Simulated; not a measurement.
# AlN (F-43m): Nb_Al, q = 0, part 2 of 2

How does the lattice of AlN (F-43m) respond to Nb_Al at charge 0, and which states lie at the filling edge? The model is a cell of 54 host atoms with 1 Al taken out and 1 Nb put in.

Plane-wave PAW DFT, r2SCAN; relaxation and single points of a defect supercell.

So far: The structure; Geometry, r2SCAN.

### 3. Single point on the relaxed structure

Level of this step: plane-wave PAW DFT, r2SCAN; single point of a neutral defect supercell on the structure relaxed with r2SCAN; PAW set soft_1.

The relaxed structure is kept and the sampling changed to a 2×2×2 shifted mesh. This run also reports how far each state near the gap is spread, and the spin density at the nuclei.

The sampling is now a 2×2×2 shifted mesh.

The input, q0_M2.point/input.yaml:

```yaml
crystal:
  checkpoint: "../q0_M2.relax.run"
  host: checkpoint
basis:
  ecutwfc: 500
  xc_grid: 2
hamiltonian:
  xc: r2scan
  pseudopotentials: { kind: paw, paw: { folder: soft_1 } }
kpoints:
  mp_grid: { grid: [2, 2, 2], shift: [0.5, 0.5, 0.5] }
magnetization:
  spin_polarized: true
  initial_magnetization: 2
  spin_locking: { lock_magnetization: hard }
scf:
  occupations: { method: fermi_dirac, width: 0.01 }
  max_iter: 80
output:
  forces: true
  eigenvalues: true
  charged_corrections:
    epsilon: 4.64
    static_epsilon: 8.51
    defect_position: [0.333333, 0.666667, 0.666667]
  eigenstates: { localisation: true }
  populations: true
  efg: {}
  band_densities: [{ bands: [v1, v1] }, { bands: [c1, c1] }]
  write_density: true
  write_potential: true
  volumetric_format: npy
  elf: true
checkpoint:
  read: "../q0_M2.relax.run"
  write: "../q0_M2.point.run"
  compress: false
  write_wavefunctions: false
  write_every: 100000
```

On the command line:

```console
$ dft run input.yaml --threads 4 --pin off --max-ram 7536MiB --backend cpu --events-out ev --progress --plain --runs-dir out
```

Numbers of over 12 decimals in the logs are rounded to 6 here.

The log of the run:

```text
[...]
crystal.checkpoint: the structure is that of <dir>, a `relax` run, at its step 9: its result, under r2scan at a charge of 0 e; 54 atoms read, 1 with a starting moment; crystal.structure_sha256 for this input is
Nb: output.efg is read without spin–orbit coupling, which moves field gradients at and beside such atoms by some per cent and up to a factor of two; PAW files take it under magnetization.noncollinear and magnetization.spin_orbit
[...]
Crystal: 54 atoms, lattice volume = 563.102 Å³
Basis set: ecut = 500 eV, 14331 PW (Γ), exchange–correlation on 144×144×144 points (8 copies of the dense FFT grid, shifted against one another)
Bands: 168, of which v1, the nominal top of the filled ones, is band 113 counted from 1 (112 counted from 0)
Symmetry: 1 space group operations
[...]
k-points: 4 of 8 (time reversal used)
[...]
Stability of the state it starts from, as read at its close in the collinear treatment: not read, because the mixer in use, unlike msr1, does not test its closes by its own steps (another_mixer); its run was given moments
Starting moments: Σ|m| = 2 μB on 1 of 54 sites; this step starts from the density that it was given
[...]
SCF iter  11: F=-29086.453292 eV  HF=-29086.453292 eV  |F-HF|=4.47e-9  |Δ(HF+E_count)|=   1.86e-8  Δρ=1.48e-6 (↑1.33e-6 ↓1.48e-6)  dr2=2.40e-8  dr2_τ=3.92e-10  dr2_m=7.83e-10  M=2.000 μB ∫|m|=2.124 μB  ethr=4.42e-11  ⟨swp⟩=11.0  Hψ=7426  notcnv=0
SCF 1 converged in 11 iterations: F = -29086.453292 eV  dr2 = 2.40e-8
[...]
this state was not tested for a lower state beside it, because the mixer in use, unlike msr1, does not test its closes by its own steps (another_mixer; see scf.mixing.algorithm and scf.lower_state_search)
SCF converged after 11 iterations
Magnetization: 2.0000 μB (114.0000 up, 112.0000 down)
Absolute magnetization: 2.1274 μB (∫|ρ↑−ρ↓|, with the PAW one-centre terms)
[...]
Per-site moments (μB) at R_I (Å): [(0.000315927, 0.779717), (-0.000105591, 0.780067), (0.000243145, 0.780086), [... 51 left out ...]
Free energy (F): -29086.453292 eV
[...]
Internal energy: -29086.453292 eV  (E = F + TS)
E sigma→0 (E₀):  -29086.453292 eV
Entropy (-TS):   -0.000000 eV (-0.000 meV/atom)
Fermi energy:    10.907980 (↑ 10.907980, ↓ 9.068576) eV
[...]
--- Forces (eV/Å), atoms counted from 1 ---
  atom   1  Al     0.02798767     0.06014668     0.05711892
  atom   2  N     -0.03991248    -0.02389741    -0.02482045
  [... 15 atoms left out ...]
  atom  18  N     -0.06911780     0.03081155     0.01820661
  [... 2 atoms left out ...]
  atom  21  Al     0.04286561     0.05865006     0.07359591
  [... 1 atom left out ...]
  atom  23  Al    -0.01914585     0.04125261    -0.01706356
  [... 1 atom left out ...]
  atom  25  Al     0.05137010     0.07181703     0.06047324
  [... 4 atoms left out ...]
  atom  30  N      0.03196484    -0.01133022     0.00637036
  atom  31  Al    -0.02739039    -0.02499350     0.03313719
  [... 2 atoms left out ...]
  atom  34  N      0.03049396     0.01274725     0.00848209
  atom  35  Nb    -0.12292814    -0.20392519    -0.22968661
  atom  36  N      0.04390752     0.09633284     0.11325683
  [... 16 atoms left out ...]
  atom  53  Al     0.05046501    -0.01414907    -0.01299340
  [... 1 atom left out ...]
  max |Σ_I F_I| component: 1.12e-2 eV/Å
--- PAW observables at the nuclei: V_zz in 10²¹ V/m², potentials from the cell's mean, atoms counted from 1 ---
  [... 34 lines on atoms farther from the defect left out ...]
  atom  18  N  V_zz =    -1.212559   η = 0.2833   by run symmetry: allowed
            electrostatic potential = -517.021407 V   contact ρ = 1411.619184 e/Å³   contact ρ_s (e/Å³): all electrons -0.039395, valence -0.027536
  [... 4 lines on atoms farther from the defect left out ...]
  atom  21  Al V_zz =    -0.639291   η = 0.5375   by run symmetry: allowed
[...]
atom  23  Al V_zz =    -0.557387   η = 0.5097   by run symmetry: allowed
[...]
atom  25  Al V_zz =    -0.686124   η = 0.4364   by run symmetry: allowed
[...]
atom  30  N  V_zz =    -0.949637   η = 0.4766   by run symmetry: allowed
[...]
atom  31  Al V_zz =    -0.554042   η = 0.5254   by run symmetry: allowed
[...]
atom  34  N  V_zz =    -0.821555   η = 0.5123   by run symmetry: allowed
[...]
atom  35  Nb V_zz =    -1.057211   η = 0.4178   by run symmetry: allowed
[...]
atom  36  N  V_zz =    -0.213440   η = 0.6357   by run symmetry: allowed
[...]
atom  53  Al V_zz =    -0.565548   η = 0.4471   by run symmetry: allowed
[...]
--- Band table (eV; the first three rows and the last of 8) ---
[...]
[... further k-points left out ...]
--- Löwdin populations: 54 sites ---
  site symbol       q [e]    m [muB]
     0     Al      1.8902     0.0030
     1      N      6.0449    -0.0001
  [... 15 atoms left out ...]
    17      N      5.9364     0.0041
  [... 2 atoms left out ...]
    20     Al      1.9021     0.0122
  [... 1 atom left out ...]
    22     Al      1.9023     0.0156
  [... 1 atom left out ...]
    24     Al      1.9026     0.0122
  [... 4 atoms left out ...]
    29      N      5.9400     0.0095
    30     Al      1.9026     0.0160
  [... 2 atoms left out ...]
    33      N      5.9417     0.0120
    34     Nb     12.1162     1.6769
    35      N      5.9443     0.0216
  [... 16 atoms left out ...]
    52     Al      1.9014     0.0148
  [... 1 atom left out ...]
  spilling = 0.007717 (of n_electrons = 226.000000)
--- Band densities, each state counted as filled ---
  window                                       electrons  max residual (eV)  cut levels
  bands: [v1, v1]                    1.000000 + 1.000000             1.7e-4           0
  bands: [c1, c1]                    1.000000 + 1.000000             1.7e-4           0
```

Elapsed: 2.1 min, on 4 threads of Arm Neoverse V1, shared host; peak memory 3 GiB.

Under r2SCAN at a 2×2×2 shifted mesh the largest force component on this structure is 0.23 eV/Å, so it isn't at rest in these settings.

States next to the filling edge at the first k-point, on the run's own zero (eigenstates.tsv). The participation number counts the atoms that a state is spread over, of 54; bands count from 0.

```csv
spin,band,energy (eV),occupation,participation,largest share on,share
down,106,6.662,1.00,28.1,N16,0.07
down,107,6.667,1.00,28.6,N28,0.08
down,108,6.781,1.00,31.3,N32,0.07
down,109,6.792,1.00,30.4,N18,0.07
down,110,6.960,1.00,29.8,N38,0.05
down,111,6.963,1.00,29.9,N38,0.05
down,112,11.798,0.00,17.2,Nb35,0.20
down,113,11.893,0.00,19.0,Nb35,0.19
down,114,11.898,0.00,18.7,Nb35,0.19
down,115,12.357,0.00,53.2,Nb35,0.03
down,116,12.479,0.00,10.8,Nb35,0.28
up,108,6.758,1.00,32.7,N32,0.07
up,109,6.766,1.00,32.1,N54,0.07
up,110,6.948,1.00,29.4,N38,0.05
up,111,6.951,1.00,29.4,N38,0.05
up,112,10.611,1.00,2.6,Nb35,0.61
up,113,10.624,1.00,2.7,Nb35,0.60
up,114,11.592,0.00,11.3,Nb35,0.26
up,115,11.747,0.00,10.5,Nb35,0.28
up,116,11.757,0.00,10.5,Nb35,0.28
up,117,12.298,0.00,50.5,Nb35,0.04
up,118,12.423,0.00,42.7,Nb35,0.07
```

Under r2SCAN at the first k-point of a 2×2×2 shifted mesh, the highest filled state is spin up, spread over 3 of 54 atoms, and the lowest empty one, 0.97 eV above it, is spin up, spread over 11 of 54 atoms.

Valence electrons by atom (Löwdin), nearest atoms first, with the excess over far atoms of the same element, which can also hold differences between inequivalent host sites (the log counts sites from 0):

```csv
atom,distance from the centre (Å),electrons,excess
Nb35,0.07,12.116,-
N36,2.03,5.944,-0.107
N34,2.06,5.942,-0.109
N30,2.07,5.940,-0.111
N18,2.08,5.936,-0.115
Al31,3.10,1.903,0.014
Al53,3.11,1.901,0.013
Al23,3.11,1.902,0.014
```

The largest moments in the atoms' spheres: Nb35 0.80, N36 0.02, N34 0.01, N30 0.01, N18 0.01, Al31 0.00 μB.

Contact couplings A = (2/3) μ0 ge μB gN μN ρs / (2S h), for each element's most abundant magnetic isotope:

```csv
atom,isotope,distance from the centre (Å),contact spin density (e/Å³),A (MHz)
Nb35,93Nb,0.07,-3.26,-264.7
Al53,27Al,3.11,0.160,13.9
Al23,27Al,3.11,0.160,13.8
Al31,27Al,3.10,0.157,13.5
Al29,27Al,3.13,0.155,13.4
Al33,27Al,3.13,0.153,13.2
Al17,27Al,3.14,0.153,13.2
Al21,27Al,3.13,0.138,11.9
Al25,27Al,3.12,0.137,11.8
Al51,27Al,3.13,0.131,11.3
```

Spin density in the ac plane at fractional y = 0.667, through the centre, with atoms of Al and Nb within 0.45 Å of it.

Ten even steps from '_' (0.00 e/Å³) to '@' (0.28 e/Å³), each cell a mean:
```
____________________________________________________
____________________________________________________
____________________________________________________
____________....____________________________________
__________..::--::..________________________________
__________..--**##--..______________________________
__________::++%%@@##--..____________________________
__________::**@@@@%%**--..__________________________
__________..--##@@@@##++::__________________________
____________..==%%%%++--::..________________________
______________..--==--::..__________________________
__________________....______________________________
____________________________________________________
____________________________________________________
____________________________________________________
____________________________________________________
____________________________________________________
____________________________________________________
____________________________________________________
____________________________________________________
____________________________________________________
____________________________________________________
____________________________________________________
____________________________________________________
```
Columns run along a (9.3 Å), rows up along c (9.3 Å). Atoms in or near the plane, at fractional coordinates: Al at (0.00, 0.00), Al at (0.00, 0.33), Al at (0.99, 0.67), Al at (0.33, 0.00), Al at (0.33, 0.33), Nb at (0.33, 0.67), Al at (0.67, 0.00), Al at (0.67, 0.33), Al at (0.67, 0.67).

Electrostatic potential energy in the ac plane at fractional y = 0.667, through the centre, with atoms of Al and Nb within 0.45 Å of it. With pseudopotentials it is smooth inside the atoms' cores, unlike the true potential.

Values in eV, 13 rows by 16 columns, each cell a mean:
```
  4  -5   6   9   0   4  -1   2   9   3   1   3  -3   8   6  -1
  3   3   8   9   8   5   2   6  10  10   6   2   4   9  10   8
  6   1   7   2  -4   3   5   1   7   4   4   5  -2   6   4   3
  0   3   7  -8 -21 -20  -7   5   5  -4   4  -1   2   5  -3   3
 10  -4   7   1 -18 -21 -20  -1   8   0   6   7  -2   8   2   3
 -2  -1   7   9   2 -10 -14   0   8   8   2  -2   0   8   9   4
  8   1   7   9   7   7   6   6   9   7   8   6   2   8   7   7
 -1   0   1   3  -4  -2   3   1   5  -4  -2   0  -1   3  -1  -3
 12  -3   8   5   0  14   0   5   8  -2  11   6   0   9   1   5
 -1  -5   6   9   2   0  -3   1   9   6  -1  -1  -3   8   8   0
  7   4   8   9   9   8   4   6   9   9   9   5   4   9   8   8
  2  -1   0   4  -3   1   1  -3   6  -1  -1   3  -3   4   0  -3
  6   0   7   3   0  10  -1   5   6  -3  10   1   3   7  -2   8
```
Columns run along a (9.3 Å; values clipped at the 3rd and 97th percentile), rows up along c (9.3 Å). Atoms in or near the plane, at fractional coordinates: Al at (0.00, 0.00), Al at (0.00, 0.33), Al at (0.99, 0.67), Al at (0.33, 0.00), Al at (0.33, 0.33), Nb at (0.33, 0.67), Al at (0.67, 0.00), Al at (0.67, 0.33), Al at (0.67, 0.67).

ELF in the ac plane at fractional y = 0.667, through the centre, with atoms of Al and Nb within 0.45 Å of it. It is the smooth field of the valence electrons, not physical close to the nuclei.

Values, 13 rows by 16 columns, each cell a mean:
```
0.14 0.16 0.28 0.29 0.14 0.10 0.14 0.24 0.28 0.18 0.10 0.12 0.20 0.28 0.22 0.11
0.73 0.71 0.39 0.10 0.15 0.52 0.75 0.64 0.29 0.12 0.47 0.75 0.68 0.34 0.10 0.39
0.75 0.78 0.64 0.18 0.30 0.33 0.67 0.78 0.72 0.30 0.41 0.78 0.79 0.76 0.37 0.32
0.37 0.73 0.61 0.33 0.67 0.56 0.41 0.61 0.77 0.44 0.08 0.51 0.78 0.80 0.61 0.05
0.05 0.20 0.32 0.18 0.60 0.45 0.66 0.29 0.37 0.26 0.05 0.06 0.31 0.49 0.40 0.05
0.55 0.56 0.32 0.10 0.17 0.41 0.44 0.20 0.09 0.12 0.37 0.57 0.49 0.22 0.09 0.26
0.74 0.81 0.74 0.43 0.16 0.40 0.57 0.58 0.45 0.18 0.48 0.78 0.80 0.68 0.28 0.31
0.53 0.80 0.80 0.76 0.21 0.32 0.75 0.78 0.79 0.39 0.19 0.69 0.80 0.81 0.63 0.10
0.08 0.40 0.63 0.64 0.17 0.07 0.28 0.65 0.69 0.41 0.05 0.14 0.53 0.66 0.55 0.05
0.31 0.31 0.22 0.16 0.14 0.25 0.28 0.25 0.21 0.16 0.19 0.30 0.27 0.19 0.15 0.17
0.74 0.81 0.65 0.26 0.21 0.65 0.81 0.72 0.38 0.13 0.49 0.79 0.79 0.54 0.17 0.34
0.68 0.80 0.80 0.70 0.19 0.50 0.80 0.79 0.77 0.33 0.32 0.77 0.79 0.80 0.53 0.17
0.18 0.63 0.75 0.74 0.19 0.10 0.47 0.74 0.76 0.41 0.06 0.32 0.71 0.76 0.59 0.05
```
Columns run along a (9.3 Å), rows up along c (9.3 Å). Atoms in or near the plane, at fractional coordinates: Al at (0.00, 0.00), Al at (0.00, 0.33), Al at (0.99, 0.67), Al at (0.33, 0.00), Al at (0.33, 0.33), Nb at (0.33, 0.67), Al at (0.67, 0.00), Al at (0.67, 0.33), Al at (0.67, 0.67).

From the caveats of place-levels on the r2SCAN run of this state at a 2×2×2 shifted mesh, each cut to its opening words:

- charge 0 (2 μB): its alignment with the host at atomic sites is doubtful: the mean over the far sites moves by +0.1217 eV from their farther parts to their nearer, more than [...]
- charge 0 (2 μB): flagged: stability check not made

### 4. What came out

```json
{"charge": "0", "total moment": "2.00 μB, locked in the input", "energy gained in the first finished relaxation of this state as set up": "2.73 eV, from the randomly displaced start", "largest displacement from the ideal sites": "0.19 Å", "neighbours of Nb35": "N 2.04, N 2.05, N 2.06, N 2.09, Al 3.07, Al 3.08, Al 3.09, Al 3.11, Al 3.12, Al 3.12, Al 3.13 Å", "move of Nb35 off its site": "0.07 Å", "highest filled state at the first k-point": "spin up, spread over 3 of 54 atoms", "lowest empty state at the first k-point": "0.97 eV above it, spin up, spread over 11 of 54 atoms"}
```

What this shows: At charge 0 the cell relaxes by 2.73 eV from its start (a figure that depends in part on that start) in its first finished relaxation; after the last one (r2SCAN) atoms stand up to 0.19 Å from the ideal sites; at the first k-point the highest filled state is spread over 3 of 54 atoms and the lowest empty one lies 0.97 eV above it. place-levels (r2SCAN) holds charge 0 at 2 μB (lowest) and 0 μB (0.24 eV over the lowest), and puts (+1/0) at 3.38 eV and (0/−1) at 3.96 eV above the valence top, with a gap of 3.92 eV. The energy fell by 2.733 eV from the randomly displaced start; against the sites as typed, N18 ends farthest off, by 0.19 Å, once the mean shift is taken out. What this leaves open: r2SCAN makes the gap too small and tends to spread out bound carriers; force components of up to 0.23 eV/Å remain in a run at the final settings.

[Logs are printed without paths, hosts, clocks, repeated set-up lines and the standing remarks that a program may print on its own settings, such as how far it seeks lower states.]

[Hosts, paths, dates, database ids (printed as entryN), source tags and the programs' standing remarks are cut or masked in the printed files.]

[A defect's name tells the site on which it was built; relaxed atoms can leave that site.]

[For some hosts the program warned that the k-mesh of the response run may be too coarse for force constants and the static dielectric constant; such warnings are not shown here.]
